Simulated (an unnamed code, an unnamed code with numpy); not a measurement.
# GaN (2H polytype, cell built by hand): band edges, effective masses and transport, part 2 of 2

How do electrons and holes move in GaN (2H polytype, cell built by hand)? Find the band edges, their curvature and the transport coefficients against doping.

unnamed code; DFT r2SCAN, scalar-relativistic, plane waves, PAW; PAW set soft_1.

So far, gap on the ground-state mesh (eV): step 2 (a first look on a coarse mesh) 2.27; step 3 (relaxing cell and atoms, k-mesh 9×9×6, smearing width 0.02 eV) 2.35; step 6 (k-mesh 9×9×6, smearing width 0.01 eV, other band count) 2.35.

## Step 7: Boltzmann transport at constant relaxation time (continued)

Rigid bands, constant relaxation time; rows that the mesh does not resolve are left out; y agrees with x. Transport, by row, the first 40 of 44 rows:

```tsv
T (K)	doping (cm^-3, + holes)	mu - E_VBM (eV)	S x (uV/K)	S z (uV/K)	sigma/tau x (1/(Ω m s))	sigma/tau z (1/(Ω m s))	kappa_e/tau x (W/(m K s))	kappa_e/tau z (W/(m K s))	S² sigma/tau x (W/(m K² s))	S² sigma/tau z (W/(m K² s))	R_H, B along z (cm³/C)	Lorenz number (1e-8 V²/K²)	conductivity mass (m_e)	minority/majority carriers	mean S with tau ~ 1/DOS (uV/K)
300	-1.00e21	3.573	-9	-8.2	6.26e19	7.07e19	4.63e14	5.18e14	5.10e9	4.79e9	-0.00627	2.46	0.432	9.80e-62	0.2
300	-3.00e20	3.022	-15.5	-17.3	2.63e19	3.03e19	1.88e14	2.17e14	6.34e9	9.07e9	-0.0207	2.39	0.306	5.70e-52	-3.8
300	-1.00e20	2.716	-28.5	-28.1	1.09e19	1.23e19	8.01e13	8.68e13	8.84e9	9.74e9	-0.063	2.41	0.248	2.50e-46	-6.3
300	-3.00e18	2.373	-195.7	-194.4	4.11e17	4.57e17	2.39e12	2.66e12	1.57e10	1.73e10	-2.09	1.94	0.198	4.60e-39	-150.4
300	-1.00e18	2.337	-283.4	-281.7	1.38e17	1.54e17	7.76e11	8.66e11	1.11e10	1.22e10	-6.26	1.88	0.197	5.70e-38	-235.4
300	-1.00e17	2.273	-478.4	-476.4	1.38e16	1.54e16	7.66e10	8.56e10	3.16e9	3.51e9	-62.6	1.85	0.196	6.50e-36	-429.2
300	1.00e17	0.1791	809.1	826.1	1.93e15	1.63e15	1.11e10	9.98e9	1.27e9	1.11e9	82.4	1.95	1.54	6.70e-36	765
300	1.00e18	0.1195	610.8	627.8	1.93e16	1.63e16	1.11e11	9.98e10	7.22e9	6.44e9	8.24	1.95	1.54	6.60e-38	566.7
300	3.00e18	0.0909	516.3	533.2	5.80e16	4.90e16	3.32e11	3.00e11	1.55e10	1.39e10	2.75	1.95	1.54	7.30e-39	472.2
300	1.00e19	0.0591	413.1	430	1.93e17	1.64e17	1.11e12	1.00e12	3.30e10	3.03e10	0.824	1.95	1.54	6.40e-40	369.2
300	3.00e19	0.0288	320	336.9	5.80e17	4.95e17	3.37e12	3.04e12	5.94e10	5.62e10	0.275	1.97	1.53	6.60e-41	276.7
300	1.00e20	-0.0086	222	238	1.93e18	1.69e18	1.16e13	1.04e13	9.50e10	9.59e10	0.0832	2.02	1.52	4.70e-42	180.7
300	3.00e20	-0.0541	143.4	154.9	5.72e18	5.37e18	3.65e13	3.34e13	1.18e11	1.29e11	0.0285	2.11	1.51	2.70e-43	107
300	1.00e21	-0.1366	79	79.6	1.90e19	1.91e19	1.29e14	1.27e14	1.18e11	1.21e11	0.00883	2.25	1.48	3.30e-45	52.8
600	-3.00e20	3.017	-31.6	-32.3	2.60e19	3.00e19	3.75e14	4.29e14	2.59e10	3.12e10	-0.0209	2.4	0.31	4.40e-26	-9.1
600	-1.00e20	2.708	-56.4	-58.4	1.08e19	1.20e19	1.49e14	1.67e14	3.44e10	4.11e10	-0.0627	2.3	0.251	5.30e-23	-22.4
600	-3.00e19	2.51	-111.1	-111.3	3.71e18	4.07e18	4.63e13	5.15e13	4.58e10	5.04e10	-0.209	2.09	0.221	8.00e-21	-64.9
600	-1.00e19	2.404	-184.7	-184.1	1.30e18	1.43e18	1.50e13	1.66e13	4.42e10	4.83e10	-0.627	1.93	0.21	1.90e-19	-134.8
600	-3.00e18	2.323	-279.8	-278.9	3.95e17	4.36e17	4.39e12	4.87e12	3.09e10	3.39e10	-2.09	1.86	0.207	3.00e-18	-227
600	-1.00e18	2.261	-371.8	-370.9	1.32e17	1.46e17	1.45e12	1.61e12	1.83e10	2.01e10	-6.27	1.83	0.206	3.00e-17	-318
600	-1.00e17	2.139	-569.1	-568	1.32e16	1.47e16	1.44e11	1.60e11	4.29e9	4.73e9	-62.7	1.82	0.205	3.20e-15	-514.7
600	1.00e17	0.4126	906.4	916.4	1.91e15	1.81e15	2.23e10	2.10e10	1.57e9	1.52e9	86.2	1.94	1.5	3.20e-15	857.6
600	1.00e18	0.2935	708	718	1.91e16	1.81e16	2.23e11	2.10e11	9.58e9	9.31e9	8.62	1.94	1.5	3.20e-17	659.3
600	3.00e18	0.2366	613.4	623.4	5.73e16	5.42e16	6.70e11	6.29e11	2.16e10	2.11e10	2.87	1.94	1.5	3.50e-18	564.7
600	1.00e19	0.1739	509.9	519.8	1.91e17	1.81e17	2.24e12	2.10e12	4.97e10	4.88e10	0.862	1.95	1.5	3.10e-19	461.3
600	3.00e19	0.1158	415.8	425.5	5.73e17	5.44e17	6.72e12	6.32e12	9.91e10	9.84e10	0.288	1.95	1.5	3.40e-20	367.6
600	1.00e20	0.0493	314.4	323.1	1.91e18	1.82e18	2.26e13	2.13e13	1.89e11	1.91e11	0.0866	1.96	1.5	2.80e-21	267.1
600	3.00e20	-0.0193	225.8	232.4	5.71e18	5.57e18	6.88e13	6.61e13	2.91e11	3.01e11	0.0291	2	1.49	2.50e-22	181.3
600	1.00e21	-0.1203	139.5	142	1.90e19	1.90e19	2.39e14	2.40e14	3.71e11	3.84e11	0.00889	2.1	1.48	1.10e-23	102.9
900	-3.00e20	3.008	-47.4	-48.1	2.57e19	2.96e19	5.44e14	6.20e14	5.78e10	6.85e10	-0.021	2.34	0.313	2.60e-17	-14.9
900	-1.00e20	2.694	-83.5	-85.9	1.06e19	1.18e19	2.08e14	2.34e14	7.36e10	8.71e10	-0.0631	2.19	0.257	4.50e-15	-39.1
900	-3.00e19	2.486	-152.1	-153.3	3.57e18	3.93e18	6.33e13	7.12e13	8.25e10	9.23e10	-0.21	1.99	0.229	2.20e-13	-97.3
900	-1.00e19	2.361	-233.6	-234.1	1.24e18	1.36e18	2.08e13	2.33e13	6.75e10	7.47e10	-0.63	1.88	0.22	3.30e-12	-176.4
900	-3.00e18	2.252	-332.3	-332.5	3.76e17	4.15e17	6.17e12	6.93e12	4.16e10	4.59e10	-2.1	1.83	0.217	4.50e-11	-273.9
900	-1.00e18	2.163	-425.5	-425.6	1.26e17	1.39e17	2.05e12	2.30e12	2.28e10	2.52e10	-6.3	1.82	0.216	4.20e-10	-366.7
900	-1.00e17	1.982	-623.3	-623.3	1.26e16	1.39e16	2.05e11	2.30e11	4.90e9	5.41e9	-63	1.81	0.216	4.40e-8	-564.2
900	1.00e17	0.6679	962.7	969.1	1.91e15	1.87e15	3.30e10	3.23e10	1.77e9	1.76e9	87.8	1.92	1.49	4.40e-8	913.3
900	1.00e18	0.4892	764.3	770.7	1.91e16	1.87e16	3.30e11	3.23e11	1.11e10	1.11e10	8.78	1.92	1.49	4.40e-10	715
900	3.00e18	0.4039	669.7	676.1	5.72e16	5.61e16	9.90e11	9.68e11	2.56e10	2.57e10	2.93	1.92	1.49	4.80e-11	620.4
900	1.00e19	0.3102	566	572.4	1.91e17	1.87e17	3.30e12	3.23e12	6.11e10	6.13e10	0.878	1.92	1.49	4.30e-12	516.8
```

Mean of the diagonal. The Seebeck coefficient by p-type doping:

```tsv
p-type doping (cm^-3)	300 K (μV/K)	600 K (μV/K)	900 K (μV/K)
1.0e17	815	910	965
1.0e18	616	711	766
3.0e18	522	617	672
1.0e19	419	513	568
3.0e19	326	419	474
1.0e20	227	317	371
3.0e20	147	228	279
1.0e21	79.2	140	185
```

The density of states by energy, zero at the valence-band maximum; read off at these points:

```tsv
energy (eV)	density of states (states/eV/cell)
-1.50	3.49
-1.46	3.80
-1.40	3.04
-1.30	2.67
-1.20	2.55
-1.10	2.51
-1.00	2.10
-0.90	1.71
-0.80	1.58
-0.70	1.33
-0.60	1.22
-0.50	0.988
-0.40	0.927
-0.30	0.753
-0.20	0.638
-0.10	0.431
0.00	0.052
0.10	0
0.20	0
0.30	0
0.40	0
0.50	0
0.60	0
0.70	0
0.80	0
0.90	0
1.00	0
1.10	0
1.20	0
1.30	0
1.40	0
1.50	0
1.60	0
1.70	0
1.80	0
1.90	0
2.00	0
2.10	0
2.20	0
2.30	0
2.40	0.00400
2.50	0.013
2.60	0.018
2.70	0.024
2.80	0.026
2.90	0.0240
3.00	0.032
3.10	0.054
3.20	0.053
3.30	0.0630
3.40	0.0750
3.50	0.081
3.60	0.079
3.70	0.088
3.80	0.117
```

Settings: bands on 18×18×8 points, 1204 star functions (5 a point), sums on 105×105×55; no shift of the gap.

The thermal density-of-states mass of electrons, 0.19 mₑ, agrees with 0.18 mₑ from the curvature and the valley count.

## Step 8: What came out

```json
{
  "gap": "2.352 eV, direct",
  "valence-band maximum": "Γ",
  "conduction-band minimum": "Γ",
  "electron masses (mₑ)": "0.17, 0.188, 0.188",
  "hole masses along [100], from the top branch down (mₑ)": "2.15, 0.184, 1.11",
  "hole masses along [001], from the top branch down (mₑ)": "2.03, 2.03, 0.15",
  "Seebeck coefficient at 300 K, p-type 1e19 cm⁻³ (x, y, z)": "413, 413, 430 µV/K"
}
```

In words: GaN (2H polytype, cell built by hand) has a direct gap of 2.35 eV at this level, from Γ to Γ, with conductivity masses of 0.18 mₑ (from the curvature) for electrons and 1.5 mₑ (thermal average) for holes. The conduction valley is nearly isotropic. The valence top is 2-fold degenerate, so holes have several branches whose masses depend on direction. At 1e20 cm⁻³ and 300 K the power factor over τ is larger for holes, by a factor of 10; equal relaxation times are assumed, which favours heavy bands. Between 1e17 and 1e18 cm⁻³ the Seebeck coefficient of holes falls by 198 µV/K, the (k/e) ln 10 = 198 µV/K a decade of a non-degenerate gas. Semilocal functionals usually give gaps that are too small, and light masses that are too light along with them. Spin–orbit coupling is left out, which can shift and split bands of the heavier elements. The PAW files were made for PBE, whichever functional acts on the valence electrons. The cell was built by hand with ideal stacking and relaxed free-standing, without a substrate.

Calculation against experiment:

```
                                       quantity  measured           r2SCAN
                         lattice constant a (Å)     3.189   3.183 (-0.2 %)
                         lattice constant c (Å)     5.186   5.184 (-0.0 %)
                     band gap (direct gap) (eV)       3.4  2.35 (-1.05 eV)
effective mass (band mass at the minimum) (m_e)       0.2    0.18 (-9.0 %)
```

Measured values from arxiv:1710.05670 (2017), arxiv:2008.11387 (2020) and arxiv:cond-mat/0501724 (2005).

How well it matches: The lattice constant a is off by -0.2 %: good agreement. The lattice constant c matches within 0.05 %: good agreement. The band gap is off by -1.05 eV: a clear miss. Local and semilocal functionals usually give gaps below the measured ones. Zero-point and thermal motion shift the measured gap. The effective mass is off by -9.0 %: fair agreement. The grades are ours: good and fair within 0.7 and 1.5 % for the lattice constant a and 0.8 and 2 % for the lattice constant c. For lattice constants the calculation has a static lattice, without zero-point motion or thermal expansion.

Wall times in the study that this comes from, which may hold more runs than are used here (unnamed code, GaN, 4 atoms, cutoff 600 eV), all on 4 threads of Intel Xeon at 2.50GHz (Skylake/Cascade Lake), shared host:

| run | level | k-mesh | dense mesh | runs | wall time |
| --- | --- | --- | --- | --- | --- |
| SCF | r2SCAN | 6×6×4 | – | 1 | 4.3 s |
| cell relaxation | r2SCAN | 9×9×6 | – | 2 | 16 to 43 s each |
| SCF, dense-mesh levels and bands, from a saved state | r2SCAN | 9×9×6 | 18×18×8 | 1 | 20 s |
| SCF and states at listed k-points, from a saved state | r2SCAN | 9×9×6 | – | 1 | 13 s |
| SCF | r2SCAN, spin-orbit | 9×9×6 | – | 1 | 39 s |
| SCF, dense-mesh levels and bands, from a saved state | r2SCAN, spin-orbit | 9×9×6 | 18×18×8 | 1 | 97 s |
| SCF and states at listed k-points, from a saved state | r2SCAN, spin-orbit | 9×9×6 | – | 1 | 61 s |

Each time is that of one step. Some steps read the files of earlier runs, which need not all be listed here.

[Launcher and loader lines and one remark on files are left out of these logs.]

[Logs are printed without paths, hosts, clocks, repeated set-up lines and the standing remarks that a program may print on its own settings, such as how far it seeks lower states.]

[Hosts, paths, dates, database ids (printed as entryN), source tags and the programs' standing remarks are cut or masked in the printed files.]
